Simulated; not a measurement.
Wanted: a high index at 1550 nm with the onset over 1.2 eV, as computed with an electronic-structure code, PBEsol, independent particles, without spin-orbit coupling.

Question: Which candidate fits best?
A. MoSe2 (P6_3/mmc)
B. Te2Mo (P6_3/mmc)
C. HfO2 (P2_1/c)
D. GaP (F-43m)
E. AlN (P6_3mc)

Answer: A. MoSe2: onset 1.38 eV, n(1550 nm) = 4.35, ε∞ 17.43/10.71; HfO2: onset 4.53 eV, n(1550 nm) = 2.30, ε∞ 5.26/5.28/4.97; GaP: onset 1.82 eV, n(1550 nm) = 3.43, ε∞ 11.31; AlN: onset 4.30 eV, n(1550 nm) = 2.17, ε∞ 4.69/4.88; Te2Mo: onset 1.04 eV, n(1550 nm) = 4.96, ε∞ 21.16/14.50. Onset means α over 10⁴ cm⁻¹ along the first axis, or the direct gap if that lies higher, at a semilocal gap, which is as a rule too small; an indirect gap lets a real crystal absorb weakly lower down.

Measured cost of this study's runs, whether or not they are used above (cutoff 420 eV), on shared hosts:

| run | level | formula | atoms | k-mesh | dense mesh | hardware | wall time |
| --- | --- | --- | --- | --- | --- | --- | --- |
| SCF and bands | PBE | HfO2 | 12 | 4×4×4 | – | 8 threads of Arm Neoverse V1 | 7.8 s |
| SCF and optical response | PBEsol | HfO2 | 12 | 4×4×4 | 4×4×4 | 8 threads of Arm Neoverse V1 | 79 s |
| SCF and optical response | PBEsol | GaP | 2 | 7×7×7 | 10×10×10 | 4 threads of Arm Neoverse V2 | 6.7 s |
| SCF and bands | PBE | AlN | 4 | 8×8×5 | – | 4 threads of Arm Neoverse V1 | 1.2 s |
| SCF and optical response | PBEsol | AlN | 4 | 8×8×5 | 12×12×6 | 4 threads of Arm Neoverse V1 | 14 s |
| SCF and bands | PBE | MoSe2 | 6 | 8×8×2 | – | 4 threads of Arm Neoverse V2 | 4.5 s |
| SCF and optical response | PBEsol | MoSe2 | 6 | 8×8×2 | 9×9×2 | 4 threads of Arm Neoverse V2 | 97 s |
| SCF and bands | PBE | Te2Mo | 6 | 7×7×2 | – | 4 threads of Arm Neoverse V1 | 6.8 s |
| SCF and optical response | PBEsol | Te2Mo | 6 | 7×7×2 | 9×9×2 | 4 threads of Arm Neoverse V1 | 3.2 min |
| SCF and bands | PBE | GaP | 2 | 7×7×7 | – | 2 threads of Intel Xeon Platinum 8488C (Sapphire Rapids) | 3.4 s |
